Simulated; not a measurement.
**EuCd2As2: which magnetic order is lowest**

Wanted: the moments of EuCd2As2 and the energy of each order that was tried.

Program: an electronic-structure code. Level of theory: PBEsol with U = 6 eV on Eu f; plane-wave spin-polarised DFT, collinear, default PAW files, self-consistent single point. Results are calculated unless marked as measured.

The experiments to compare with:

For EuCd2As2, trigonal, CaAl2Si2-type (salt-flux grown crystal, 2 K), “Evidence of Ba substitution induced spin-canting in the magnetic Weyl semimetal EuCd2As2” (2020, arxiv:2005.05217) gives, by SQUID magnetisation: moment (saturated moment per Eu) about 7.65 μB [Field-saturated moment, above the ideal 7 muB of Eu2+; the paper also quotes 7.67 muB].

This is a report of a sequence of runs, with most program output left out.

## 1. Starting point

The structure is trigonal, space group P-3m1 (No. 164). The conventional cell has a = 4.470 Å, b = 4.470 Å, c = 7.278 Å, α = 90.00°, β = 90.00°, γ = 120.00°. Eu has 6 As at 3.13 Å nearest. Cd has 4 As at 2.73 to 2.84 Å nearest. As has 4 Cd at 2.73 to 2.84 Å and 3 Eu at 3.13 Å nearest. Farther neighbours are not listed.

## 2. Order 1, typed as ferro +

The density is converged from the given moments; the state reached depends on that start.

All moments start parallel, the simplest order.

The input, input.yaml:

```yaml
crystal:
  lattice:
    - [4.4703698436, 0.0, 0.0]
    - [-2.2351849218, 3.8714538489, 0.0]
    - [0.0, 0.0, 7.27756699]
  atoms:
    - { symbol: Eu, position: [0.0, 0.0, 0.0], spin: 7.0 }
    - { symbol: Cd, position: [0.66666667, 0.33333333, 0.3652425] }
    - { symbol: Cd, position: [0.33333333, 0.66666667, 0.6347575] }
    - { symbol: As, position: [0.66666667, 0.33333333, 0.75573795] }
    - { symbol: As, position: [0.33333333, 0.66666667, 0.24426205] }
magnetization:
  spin_polarized: true
kpoints:
  mp_grid: { grid: [10, 10, 6] }
hamiltonian:
  xc: pbesol
  hubbard:
    sites: [{ species: Eu, l: f, u_eff: 6.0 }]
    projectors: ortho-atomic
scf:
  occupations: { method: fermi_dirac, width: 0.1 }
  lower_state_search: "off"
checkpoint:
  write: ground.run
  compress: false
  write_wavefunctions: false
  write_every: 100000
```

On the command line:

```bash
$ dft run input.yaml --threads 4 --pin off --max-ram 8192MiB --backend cpu --events-out ev --progress --plain --runs-dir out
```

Run time: 28 s. Hardware: 4 threads of Arm Neoverse V1, shared host; peak memory 1.1 GiB.

Site moment by atom:

```tsv
atom	site moment (μB)
Eu1	6.91
Cd2	0.00
Cd3	0.00
As4	-0.03
As5	-0.03
```

The run ends ferromagnetic, with moments up to 6.91 μB.

## 3. Run 2 (antiferro q=(0,1/2,0) +−)

Wavevectors q are in fractions of the reciprocal vectors of the first cell as typed.

Now an order with opposed moments, at the same cutoff and smearing.

The cell is doubled to 10 atoms to hold this order.

input.yaml, the sections that differ from step 2:

```yaml
crystal:
  lattice:
    - [4.4703698436, 0.0, 0.0]
    - [-4.4703698436, 7.7429076978, 0.0]
    - [0.0, 0.0, 7.27756699]
  atoms:
    - { symbol: Eu, position: [0.0, 0.0, 0.0], spin: 7.0 }
    - { symbol: Eu, position: [0.0, 0.5, 0.0], spin: -7.0 }
    - { symbol: Cd, position: [0.66666667, 0.166666665, 0.3652425] }
    - { symbol: Cd, position: [0.66666667, 0.666666665, 0.3652425] }
    - { symbol: Cd, position: [0.33333333, 0.333333335, 0.6347575] }
    - { symbol: Cd, position: [0.33333333, 0.833333335, 0.6347575] }
    - { symbol: As, position: [0.66666667, 0.166666665, 0.75573795] }
    - { symbol: As, position: [0.66666667, 0.666666665, 0.75573795] }
    - { symbol: As, position: [0.33333333, 0.333333335, 0.24426205] }
    - { symbol: As, position: [0.33333333, 0.833333335, 0.24426205] }
kpoints:
  mp_grid: { grid: [10, 5, 6] }
# magnetization, hamiltonian, scf, checkpoint: as in step 2
```

It took 73 s on 4 threads; peak memory 3.9 GiB; 4.8 min of CPU time.

Site moment by atom:

```tsv
atom	site moment (μB)
Eu1	6.91
Eu2	-6.91
Cd3	0.00
Cd4	0.00
Cd5	0.00
Cd6	0.00
As7	0.00
As8	0.00
As9	0.00
As10	0.00
```

The run ends antiferromagnetic, with moments up to 6.91 μB, 0.409 meV an atom above the first run in free energy.

## 4. The states side by side

Lowest of the starts tried; no proof of the ground state. Ranking, by row:

```tsv
typed order	final state	order kept	energy over the lowest (meV an atom)	energy (meV a magnetic atom)	largest moment (μB)	net moment (μB a cell)	atoms
ferro +	ferromagnetic	yes	0	0	6.909	6.994	5
antiferro q=(0,1/2,0) +-	antiferromagnetic	yes	0.409	2.044	6.91	0	10
```

## 5. Results

- lowest state found: ferromagnetic (typed ferro +)
- largest site moment in that state: 6.91 μB
- net moment a cell in that state: 6.99 μB
- next state: antiferromagnetic, 2.04 meV a magnetic atom higher

Of the runs that finished, the ferromagnetic state from the start «ferro +» lies lowest, with moments up to 6.91 μB, 2.0 meV a magnetic atom below the next, an antiferromagnetic state. The moments on Eu change by no more than 1 % between the orders, so they keep their size.

**Limits.** Only free energies at a smearing of 0.1 eV are compared; with states at the Fermi level the differences shift at zero width. Only 2 distinct end states were reached, which is no proof of the ground state: further patterns and wavevectors are not in the ranking. Computed site moments are spin alone, and a bulk measurement is set against the net moment of the parallel state; measured ones hold the orbital part as well. The cell is a computed entry of a database, at its computed volume; whether it is the phase that this substance takes at low temperature was not checked, so the results belong to this structure alone. The program's own search for lower states was off in the run that this rests on. The 4f shell is half filled, so it carries no orbital moment to first order.

Calculation against experiment:

| quantity | measured | PBEsol with U = 6 eV on Eu f |
| --- | --- | --- |
| moment (net of the parallel state, a Eu) (μB) | 7.65 | 6.99 (-8.6 %) |

Measured values from arxiv:2005.05217 (2020).

Verdict: The moment is off by -8.6 %. No cell relaxation is part of this session.

[Logs and program files are shortened in this print: banners, set-up blocks, solver, clock and traceback lines can be left out without a mark of their own.]

[Logs are printed without paths, hosts, clocks, repeated set-up lines and the standing remarks that a program may print on its own settings, such as how far it seeks lower states.]

[Hosts, paths, dates, database ids (printed as entryN), source tags and the programs' standing remarks are cut or masked in the printed files.]

[Where a cell is said to come from a database of computed structures, the database is the Materials Project.]
